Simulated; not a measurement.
# EuSn3: unfolded bands, part 2 of 2

Wanted: the spectral function A(k,E) of EuSn3 along the parent's path. Spin–orbit coupling is left out of the bands unless a step names it.

DFT, LDA+U, plane-wave PAW, default files, scalar-relativistic (the session's first sound run).

So far: The structure; Unfolding onto the small cell.

## (2) Unfolding onto the small cell (continued)

Sums over each group's atoms; left-over states aren't shared out by site. Site centres, by row:

```tsv
group	element	shell	occupied states	centre of occupied part (eV)	centre up to the window's top (eV)
Eu1	Eu	6s	0.419	-6.205	-4.254
Eu1	Eu	5p	5.826	-18.25	-18.25
Eu1	Eu	5d	2.049	-3.637	-1.955
Eu1	Eu	4f	6.965	-2.141	-2.112
Sn2	Sn	5s	4.569	-6.542	-5.733
Sn2	Sn	5p	6.944	-3.182	-1.842
Sn2	Sn	4d	29.97	-21.21	-21.2
```

Window up to 2.3 eV. Shell moments, by row:

```tsv
element	shell	occupied states an atom	centre of occupied part (eV)	rms width of occupied part (eV)	centre up to the window's top (eV)	rms width up to the window's top (eV)
Eu	6s	0.419	-6.205	3.714	-4.254	4.691
Eu	5p	5.826	-18.25	1.112	-18.25	1.112
Eu	6p*	0.2127	-4.087	2.993	-1.714	3.531
Eu	5d	2.049	-3.637	3.312	-1.955	3.589
Eu	4f	6.965	-2.141	0.4478	-2.112	0.5405
Sn	5s	1.523	-6.542	2.477	-5.733	3.334
Sn	5p	2.315	-3.182	3.225	-1.842	3.373
Sn	4d	9.991	-21.21	0.5329	-21.2	0.6567
```

Broadened DOS, unweighted empty DOS against E, zero at the Fermi level; read off at these points:

```tsv
E (eV)	broadened DOS, unweighted empty DOS (states/eV/cell)
-0.93	5.1e-6
-0.82	4.0e-5
-0.72	2.5e-4
-0.53	0.00560
-0.42	0.0200
-0.33	0.0597
-0.23	0.151
-0.03	0.608
0.07	0.989
0.17	1.42
0.28	1.81
0.47	2.21
0.57	2.20
0.68	2.16
0.78	2.16
0.97	2.36
1.07	2.44
1.18	2.42
1.27	2.32
1.48	2.14
1.57	2.14
1.68	2.18
```

Recipe: projected DOS times atomic cross section and asymmetry factor (unpolarised light, 54.7° from the beam), occupied states only, Fermi edge at 20 K, a Lorentzian width of 0.1 eV growing by 0 eV per eV of binding energy, and a resolution of 0.15 eV. Curves are cut 10 eV under the photon energy, above any shell that the free atom's threshold puts out of reach, or at the lower edge of the window: 11.2 eV at 21.2 eV, 22.9 eV at 100 eV, 22.9 eV at 150 eV, 22.9 eV at 1486.7 eV and 22.9 eV at 8047.8 eV. A star in tables and legends marks shells that hold the states left over by the projection (0.1 % of the filled ones), a stand-in for orbitals that the files don't project on. Matrix elements of the solid and inelastic losses aren't modelled, nor non-dipole terms, which matter above 3 keV.

How the area divides among the shells (%):

```tsv
shell	21.2 eV	100 eV	150 eV	1486.7 eV	8047.8 eV
Eu 5p	0.0	2.7	3.2	7.1	30.6
Eu 5d	47.6	0.2	0.1	0.8	1.0
Eu 4f	12.8	45.8	75.3	11.0	1.8
Sn 5s	0.4	1.2	1.6	2.0	10.7
Sn 5p	39.0	0.7	0.9	1.8	5.4
Sn 4d	0.0	49.4	18.8	77.2	50.2
```

Cross sections used, in Mb an electron:

```tsv
shell	21.2 eV	100 eV	150 eV	1486.7 eV	8047.8 eV
Eu 5p	-	0.055	0.031	0.0017	5.3e-5
Eu 5d	2.6	0.013	0.0040	5.5e-4	4.7e-6
Eu 4f	0.21	0.80	0.62	0.0022	2.6e-6
Sn 5s	0.0091	0.032	0.020	6.1e-4	2.4e-5
Sn 5p	0.64	0.012	0.0077	3.7e-4	7.9e-6
Sn 4d	-	0.20	0.036	0.0037	1.7e-5
```

States with weight above 0.08 nearest the zero at Γ of the zone, within the window kept, -9.0 to 2.6 eV (levels that the program groups as degenerate share a row):

```tsv
E (eV)	weight, total	spin
-2.83	0.28	up
-2.47	0.10	down
-2.20	0.68	up
-2.13	0.27	up
-1.80	0.60	up
1.97	0.09	up
2.21	0.08	down
2.37	0.47	up
```

States with weight above 0.08 nearest the zero at X of the zone, within the window kept, -9.0 to 2.6 eV (levels that the program groups as degenerate share a row):

```tsv
E (eV)	weight, total	spin
-2.83	0.91	up
-2.47	0.97	down
-2.20	0.77	up
-2.13	0.24	up
-1.80	0.80	up
1.95	1.00	down
1.97	0.30	up
2.21	0.31	down
2.22	0.98	up
2.37	0.84	up
```

States with weight above 0.08 nearest the zero at U of the zone, within the window kept, -9.0 to 2.6 eV (levels that the program groups as degenerate share a row):

```tsv
E (eV)	weight, total	spin
-2.07	0.77	down
-1.81	0.46	up
-1.75	0.49	up
-1.53	0.47	up
-1.52	0.72	down
0.34	0.14	down
0.35	0.10	up
1.21	0.21	up
1.26	0.20	down
1.75	0.09	up
```

States with weight above 0.08 nearest the zero at K of the zone, within the window kept, -9.0 to 2.6 eV (levels that the program groups as degenerate share a row):

```tsv
E (eV)	weight, total	spin
-2.07	0.77	down
-1.81	0.46	up
-1.75	0.49	up
-1.53	0.47	up
-1.52	0.72	down
0.34	0.14	down
0.35	0.10	up
1.21	0.21	up
1.26	0.20	down
1.75	0.09	up
```

At this lattice the functional leaves a pressure of -3.1 GPa, which narrows the bands against the functional's own equilibrium. At the Fermi level the DOS is 0.55 states/eV a cell, and on the broadened curves Sn 5p holds 61 % of the total there.

## (3) With PBEsol

This step: DFT, PBEsol+U, plane-wave PAW, default files, scalar-relativistic.

The run is repeated with PBEsol on the same cell, to see how much the levels hang on the functional.

Contents of input.yaml:

```yaml
crystal:
  lattice:
    - [4.7644144033, 0.0, 0.0]
    - [0.0, 4.7644144033, 0.0]
    - [0.0, 0.0, 4.7644144033]
  atoms:
    - { symbol: Eu, position: [0.0, 0.0, 0.0], spin: 7.0 }
    - { symbol: Sn, position: [0.5, 0.0, 0.5] }
    - { symbol: Sn, position: [0.5, 0.5, 0.0] }
    - { symbol: Sn, position: [0.0, 0.5, 0.5] }
magnetization:
  spin_polarized: true
kpoints:
  mp_grid: { grid: [8, 8, 8] }
scf:
  occupations: { method: fermi_dirac, width: 0.05 }
  n_extra_bands: 10
hamiltonian:
  xc: pbesol
  pseudopotentials: { kind: paw }
  hubbard: [{ species: Eu, l: f, u_eff: 6 }]
output:
  forces: true
  stress: true
  eigenstates:
    kpoints:
      - [0.0, 0.0, 0.0]
      - [0.0, 0.08333333, 0.0]
      - [0.0, 0.16666667, 0.0]
      - [0.0, 0.25, 0.0]
      - [0.0, 0.33333333, 0.0]
      - [0.0, 0.41666667, 0.0]
      # [... 44 more points ...]
      - [0.16666667, 0.0, 0.0]
      - [0.08333333, 0.0, 0.0]
    e_range: [-9.0, 4.0]
    unfold: { supercell_matrix: [[-1, 1, 1], [1, -1, 1], [1, 1, -1]] }
```

Started as:

```console
> dft run input.yaml --threads 4 --pin off --max-ram 10240MiB --backend cpu --events-out ev --progress --plain --runs-dir out
```

Numbers of over 12 decimals in the logs are rounded to 6 here.

The program printed:

```text
[...]
Crystal: 4 atoms, lattice volume = 108.151 Å³
Basis set: ecut = 420 eV, 2103 PW (Γ), exchange–correlation on 64×64×64 points (8 copies of the dense FFT grid, shifted against one another)
Bands: 42, of which v1, the nominal top of the filled ones, is band 30 counted from 1 (29 counted from 0)
Symmetry: 48 space group operations
[...]
k-points: 35 of 512
[...]
SCF iter   1: F=—  HF=-26514.222014 eV  |F-HF|=—  |Δ(HF+E_count)|=         —  Δρ=3.67e-2 (↑3.67e-2 ↓2.26e-2)  dr2=2.65e0  dr2_m=4.98e-1  M=6.959 μB ∫|m|=7.050 μB  β_m=0.30  ethr=3.10e-3  ⟨swp⟩=6.7  Hψ=12215  notcnv=0  defer=13
[...]
SCF iter   8: F=—  HF=-26515.599369 eV  |F-HF|=—  |Δ(HF+E_count)|=   2.80e-4  Δρ=7.06e-5 (↑7.06e-5 ↓3.86e-5)  dr2=2.22e-5  dr2_m=8.01e-7  M=7.031 μB ∫|m|=7.131 μB  β_m=0.96  ethr=1.20e-6  ⟨swp⟩=2.6  Hψ=5726  notcnv=0
Bands: 40, of which v1, the nominal top of the filled ones, is band 30 counted from 1 (29 counted from 0)
[...]
SCF iter   6: F=-26515.599422 eV  HF=-26515.599422 eV  |F-HF|=2.41e-8  |Δ(HF+E_count)|=   6.78e-8  Δρ=3.72e-6 (↑3.72e-6 ↓2.38e-6)  dr2=5.03e-8  dr2_m=3.90e-9  M=7.030 μB ∫|m|=7.130 μB  ethr=1.69e-10  ⟨swp⟩=6.3  Hψ=14987  notcnv=0
SCF 1 converged in 6 iterations: F = -26515.599422 eV  dr2 = 5.03e-8
[...]
NSCF: frozen V_eff on 52 k-points
SCF converged after 14 iterations (8 of them in the search for the orbital order of the open f shells)
Magnetization: 7.0300 μB (33.0150 up, 25.9850 down)
Absolute magnetization: 7.1276 μB (∫|ρ↑−ρ↓|, with the PAW one-centre terms)
[...]
Per-site moments (μB) at R_I (Å): [(6.913664, 1.389692), (-0.00511229, 1.389692), (-0.00511229, 1.389692), (-0.00511229, 1.389692)]
Free energy (F): -26515.599422 eV
[...]
Internal energy: -26515.589855 eV  (E = F + TS)
E sigma→0 (E₀):  -26515.594639 eV
Entropy (-TS):   -0.009566 eV (-2.392 meV/atom)
Fermi energy:    11.677276 eV
[...]
--- Stress (GPa, compression-positive) ---
       -1.331481      -0.000000      -0.000000
       -0.000000      -1.331481       0.000000
        0.000000      -0.000000      -1.331481
  P = ⅓ Tr σ = -1.3315 GPa (-13.315 kbar)
--- Band table (eV; the first three rows and the last of 70) ---
  k-point 0 ↑: bands = [... 26 lower, 9.5075, 9.5075, 9.5773, 9.8983, 9.8983, 9.8983, 13.5856, 13.9371, ... 6 higher]
  k-point 1 ↑: bands = [... 26 lower, 9.5121, 9.5214, 9.5754, 9.8825, 9.8825, 10.0094, 12.7330, 13.0639, ... 6 higher]
  k-point 2 ↑: bands = [... 26 lower, 9.5224, 9.5709, 9.5723, 9.8227, 9.8227, 10.4861, 11.5530, 12.4259, ... 6 higher]
  k-point 34 ↓: bands = [... 26 lower, 13.8049, 16.4849, 16.4849, 17.1854, 17.1854, 17.1854, 17.2958, 17.2958, ... 6 higher]
Occupation matrices written to <dir>
```

Elapsed: 23 s, on 4 threads of Arm Neoverse V1, shared host; peak memory 0.71 GiB; 85 s of CPU time.

Numbers from this step:

| Property | Result |
| --- | --- |
| free energy | -26515.5994 eV |
| energy at zero smearing | -26515.5946 eV |
| smearing term TS | 0.009566 eV |
| Fermi energy | 11.68 eV |
| magnetization | 7.030 μB |
| absolute magnetization | 7.128 μB |
| site moments | 6.914, -0.005112, -0.005112, -0.005112 μB |
| pressure | -1.331 GPa |

A(k,E), total, spin up over k along the path and E. Zero: Fermi level.

Values in eV⁻¹, 12 rows by 16 columns, each cell a mean:
```
0.16 0.98 0.84 0.38 0.61 0.51 0.45 0.43 0.34 0.26 0.50 0.20 0.53 0.34 0.25 0.35
0.35 0.42 0.69 1.41 0.38 0.09 0.07 0.51 0.30 0.48 0.15 0.24 0.36 0.26 0.19 0.82
0.09 0.15 0.27 0.35 0.23 0.28 0.57 0.44 0.08 0.04 0.17 0.06 0.08 0.45 0.29 0.53
0.02 0.27 0.40 0.02 0.21 0.06 0.25 0.07 0.04 0.06 0.17 0.01 0.01 0.28 0.67 0.15
0.05 0.09 0.32 0.06 0.30 0.59 0.55 0.11 0.07 0.08 0.21 0.03 0.04 0.30 0.40 0.09
1.39 1.47 1.56 1.67 2.21 2.30 1.52 1.50 1.36 1.40 1.67 1.61 1.59 2.18 2.18 1.68
0.25 0.11 0.17 0.75 0.60 0.32 0.07 0.18 0.24 0.19 0.14 0.74 0.71 0.50 0.37 0.80
0.01 0.01 0.01 0.03 0.02 0.13 0.20 0.02 0.01 0.01 0.06 0.12 0.26 0.03 0.08 0.03
0.01 0.01 0.02 0.50 0.22 0.01 0.01 0.01 0.02 0.01 0.01 0.06 0.02 0.26 0.36 0.50
0.01 0.01 0.31 0.11 0.27 0.29 0.02 0.03 0.01 0.01 0.02 0.02 0.24 0.19 0.02 0.06
0.00 0.02 0.26 0.01 0.01 0.23 0.34 0.02 0.00 0.00 0.01 0.58 0.46 0.06 0.04 0.01
0.00 0.12 0.18 0.00 0.00 0.02 0.37 0.10 0.00 0.00 0.32 0.12 0.02 0.10 0.06 0.00
```
Columns: k along the path (Å⁻¹) from 0 to 5.92 (not evenly spaced); rows upwards: E (eV) from -8.7 to 3.7.

Peaks of A(k,E) at the labelled points: for each region the eleven nearest the zero at most, each over 6 % of that point's highest, and the highest may be left out; weight and spread sum the levels within three half widths or 0.3 eV, so near peaks share levels. Peaks of the spectral function, the first 40 of 58 rows:

```tsv
point	weight on	E (eV)	A (1/eV)	weight near the peak	rms spread of levels (eV)
Γ	total	-2.84	1.703	0.265	0
Γ	total	-2.48	0.834	0.101	0
Γ	total	-2.16	4.956	0.951	0.032
Γ	total	-1.78	3.987	0.608	0
Γ	total	1.9	0.588	0.165	0.131
Γ	total	2.36	3.035	0.602	0.069
Γ	total	3.02	2.393	0.5	0.088
Γ	total	3.24	0.904	0.5	0.088
X	total	-5.08	7.171	1.327	0.021
X	total	-2.84	5.847	0.912	0
X	total	-2.48	6.437	0.966	0
X	total	-2.16	5.648	1.016	0.03
X	total	-1.78	5.241	0.797	0
X	total	1.98	7.425	2.592	0.142
X	total	2.26	7.962	3.132	0.155
X	total	2.36	6.851	2.133	0.069
X	total	3.04	5.653	1.5	0.102
X	total	3.24	4.319	1.5	0.102
U	total	-5.98	3.934	0.918	0.036
U	total	-5.94	4.009	0.918	0.036
U	total	-2.72	1.95	0.843	0.124
U	total	-2.44	4.084	1.38	0.193
U	total	-2.12	11.33	2.383	0.046
U	total	-1.74	5.133	2.118	0.122
U	total	-1.52	7.615	2.118	0.122
U	total	0.38	1.475	0.228	0.003
U	total	1.24	2.123	0.409	0.025
U	total	2.94	4.048	0.676	0.059
U	total	3.5	4.716	0.822	0.018
K	total	-5.98	3.934	0.918	0.036
K	total	-5.94	4.009	0.918	0.036
K	total	-2.72	1.95	0.843	0.124
K	total	-2.44	4.084	1.38	0.193
K	total	-2.12	11.33	2.383	0.046
K	total	-1.74	5.133	2.118	0.122
K	total	-1.52	7.615	2.118	0.122
K	total	0.38	1.475	0.228	0.003
K	total	1.24	2.123	0.409	0.025
K	total	2.94	4.048	0.676	0.059
K	total	3.5	4.716	0.822	0.018
```

Levels are drawn here with a half width of 0.05 eV, so heights of A(k,E) don't compare between steps with other widths.

## (4) Other settings

This step: DFT, LDA+U, plane-wave PAW, default files, scalar-relativistic; changed: kpoints.mp_grid.grid = [3, 3, 3].

Other settings are tried.

input.yaml, the sections that differ from step 3:

```yaml
kpoints:
  mp_grid: { grid: [3, 3, 3] }
hamiltonian:
  xc: lda
  pseudopotentials: { kind: paw }
  hubbard: [{ species: Eu, l: f, u_eff: 6 }]
output:
  forces: true
  stress: true
  eigenstates:
    kpoints:
      - [0.0, 0.0, 0.0]
      - [0.0, 0.25, 0.0]
      - [0.0, 0.5, 0.0]
      - [0.0, -0.25, 0.0]
      - [0.125, 0.0, 0.125]
      - [0.25, 0.0, 0.25]
      # [... 10 more points ...]
      - [0.5, 0.0, 0.0]
      - [0.25, 0.0, 0.0]
    e_range: [-9.0, 4.0]
    unfold: { supercell_matrix: [[-1, 1, 1], [1, -1, 1], [1, 1, -1]] }
# crystal, magnetization, scf: as in step 3
```

The program printed:

```text
[...]
Crystal: 4 atoms, lattice volume = 108.151 Å³
Basis set: ecut = 420 eV, 2103 PW (Γ)
Bands: 42, of which v1, the nominal top of the filled ones, is band 30 counted from 1 (29 counted from 0)
Symmetry: 48 space group operations
[...]
k-points: 4 of 27
[...]
SCF iter   1: F=—  HF=-26205.255965 eV  |F-HF|=—  |Δ(HF+E_count)|=         —  Δρ=3.82e-2 (↑3.82e-2 ↓2.31e-2)  dr2=3.00e0  dr2_m=5.15e-1  M=6.946 μB ∫|m|=7.061 μB  β_m=0.30  ethr=3.10e-3  ⟨swp⟩=6.1  Hψ=1349  notcnv=0  defer=2
[...]
SCF iter   2: F=—  HF=-26205.584498 eV  |F-HF|=—  |Δ(HF+E_count)|=   3.29e-1  Δρ=2.36e-2 (↑2.36e-2 ↓1.58e-2)  dr2=1.37e0  dr2_m=2.19e-1  M=6.948 μB ∫|m|=7.068 μB  β_m=0.48  ethr=3.10e-3  ⟨swp⟩=3.2  Hψ=601  notcnv=0
[...]
spin=Collinear: Resta preconditioning applied to the charge; magnetization (m = ρ↑ − ρ↓) channel mixes plain (no charge-response kernel on spin).
SCF iter   3: F=—  HF=-26206.233420 eV  |F-HF|=—  |Δ(HF+E_count)|=   6.49e-1  Δρ=9.51e-3 (↑9.51e-3 ↓4.44e-3)  dr2=2.04e-1  dr2_m=2.31e-2  M=6.980 μB ∫|m|=7.116 μB  β_m=0.61  ethr=2.32e-3  ⟨swp⟩=3.2  Hψ=776  notcnv=0
[...]
SCF iter   7: F=—  HF=-26206.357336 eV  |F-HF|=—  |Δ(HF+E_count)|=   1.87e-5  Δρ=1.95e-4 (↑1.95e-4 ↓2.96e-5)  dr2=5.93e-5  dr2_m=9.59e-6  M=6.974 μB ∫|m|=7.106 μB  β_m=0.92  ethr=2.12e-7  ⟨swp⟩=2.0  Hψ=640  notcnv=0
Bands: 40, of which v1, the nominal top of the filled ones, is band 30 counted from 1 (29 counted from 0)
[...]
SCF iter   5: F=-26206.357403 eV  HF=-26206.357403 eV  |F-HF|=5.17e-10  |Δ(HF+E_count)|=   2.34e-7  Δρ=2.13e-6 (↑2.13e-6 ↓1.09e-6)  dr2=6.04e-9  dr2_m=1.05e-9  M=6.973 μB ∫|m|=7.104 μB  ethr=1.69e-10  ⟨swp⟩=5.8  Hψ=1554  notcnv=0
SCF 1 converged in 5 iterations: F = -26206.357403 eV  dr2 = 6.04e-9
[...]
SCF converged after 12 iterations (7 of them in the search for the orbital order of the open f shells)
Magnetization: 6.9725 μB (32.9863 up, 26.0137 down)
Absolute magnetization: 7.1032 μB (∫|ρ↑−ρ↓|, with the PAW one-centre terms)
[...]
Per-site moments (μB) at R_I (Å): [(6.902134, 1.389692), (-0.011933, 1.389692), (-0.011933, 1.389692), (-0.011933, 1.389692)]
Free energy (F): -26206.357403 eV
[...]
Internal energy: -26206.344931 eV  (E = F + TS)
E sigma→0 (E₀):  -26206.351167 eV
Entropy (-TS):   -0.012472 eV (-3.118 meV/atom)
Fermi energy:    11.856492 eV
[...]
--- Stress (GPa, compression-positive) ---
       -4.168470      -0.000000       0.000000
        0.000000      -4.168470       0.000000
        0.000000       0.000000      -4.168470
  P = ⅓ Tr σ = -4.1685 GPa (-41.685 kbar)
--- Band table (eV; the first three rows and the last of 8) ---
  k-point 0 ↑: bands = [... 26 lower, 9.3529, 9.3529, 9.4138, 9.7341, 9.7341, 9.7341, 13.4908, 13.7208, ... 6 higher]
  k-point 1 ↑: bands = [... 26 lower, 9.3717, 9.4045, 9.4865, 9.5873, 9.5873, 10.7579, 10.7976, 12.0012, ... 6 higher]
  k-point 2 ↑: bands = [... 26 lower, 9.4018, 9.4190, 9.4313, 9.5092, 9.8527, 10.2272, 10.9170, 12.4492, ... 6 higher]
  k-point 3 ↓: bands = [... 26 lower, 13.8879, 13.8879, 14.8329, 15.6824, 15.9255, 15.9255, 16.2036, 16.2036, ... 6 higher]
Occupation matrices written to <dir>
```

It took 5.1 s on 4 threads; peak memory 0.5 GiB.

The run finished with changed settings (kpoints.mp_grid.grid = [3, 3, 3]); it serves as a test.

Side by side:

```tsv
quantity	this run	sound run	difference
free energy (eV)	-26206.36	-26206.09	-0.268
energy at zero smearing (eV)	-26206.35	-26206.08	-0.267
smearing term TS (eV)	0.012472	0.0090551	0.00342
Fermi energy (eV)	11.856	11.495	0.361
gap by band count (eV)	-1.5319	-2.2213	0.689
magnetization (μB)	6.9725	7.0272	-0.0547
absolute magnetization (μB)	7.1032	7.1104	-0.00715
pressure (GPa)	-4.1685	-3.0562	-1.11
```

One result that differs is the gap by band count, -1.53 eV against -2.22 eV.

## (5) Summary of results

```yaml
least_gap_of_the_main_run_on_its_meshes_and_path: under 0.05 eV or none
weight_of_the_stored_levels_near_the_edges_6_ev_each_way_at_most_held_by_levels_of_under_half_a_state: 65 %, in 14.9 levels a point
strongest_listed_peak_within_13_ev_of_the_zero_at_1486p7_ev: 2.1 eV binding, mostly Eu 4f
strongest_listed_peak_within_13_ev_of_the_zero_at_21p2_ev: 2.1 eV binding, mostly Eu 4f
eu_4f_centre_of_the_filled_part: -2.14 eV (7.0 states an atom)
```

In EuSn3, 7 % of the unfolded weight of the stored levels near the edges (6 eV each way at most) lies in levels of weight 0.8 or more, which follow one band of the small cell, and 65 % in levels under 0.5; close or degenerate levels can share a band's weight without a visible splitting, and the cell has no clear gap on its mesh. At 21.2 eV the valence spectrum has its highest listed peaks within 10.8 eV at 0.5 eV (Eu 5d), 1.1 eV (Eu 5d) and 2.1 eV (Eu 4f). At 1486.7 eV the valence spectrum has its highest listed peak within 13 eV at 2.1 eV (Eu 4f), and the deeper Sn 4d line at 21.2 eV is higher still (without the spin–orbit splitting that a measurement shows). The shell named is the one with most of the intensity, cross sections included, not always the one with most states there. In the main run, from 1486.7 eV towards hard X-rays the Sn 5s share grows by 9 points, as its cross section falls more slowly with photon energy than those of the shells it gains on. The state is magnetic, reached from one typed start; no other magnetic start was tried. The structure comes from a computed Materials Project entry, not from a measurement. Band theory can't give the multiplets or the screened and unscreened peaks that open f shells show in photoemission, so the f part is a rough guide. Spin–orbit coupling is left out, which matters for the heavy atoms here. The small cell is a construct: the lattice that results if the sites told apart by the superstructure are taken as alike. No such crystal need exist. Point labels of the unfolded spectra are those of the small cell's ideal zone; band tables of other cells use their own zones, and a strained cell shifts the points a little. In an ordered cell, fractional weights come from the new period, which folds the small cell's bands onto each other and mixes them.

[Logs are printed without paths, hosts, clocks, repeated set-up lines and the standing remarks that a program may print on its own settings, such as how far it seeks lower states.]

[Hosts, paths, dates, database ids (printed as entryN), source tags and the programs' standing remarks are cut or masked in the printed files.]

[Maps of the electrostatic potential energy from the program leave out the sawtooth potential of an applied field or a dipole correction, so their vacuum need not be flat; work functions include it.]
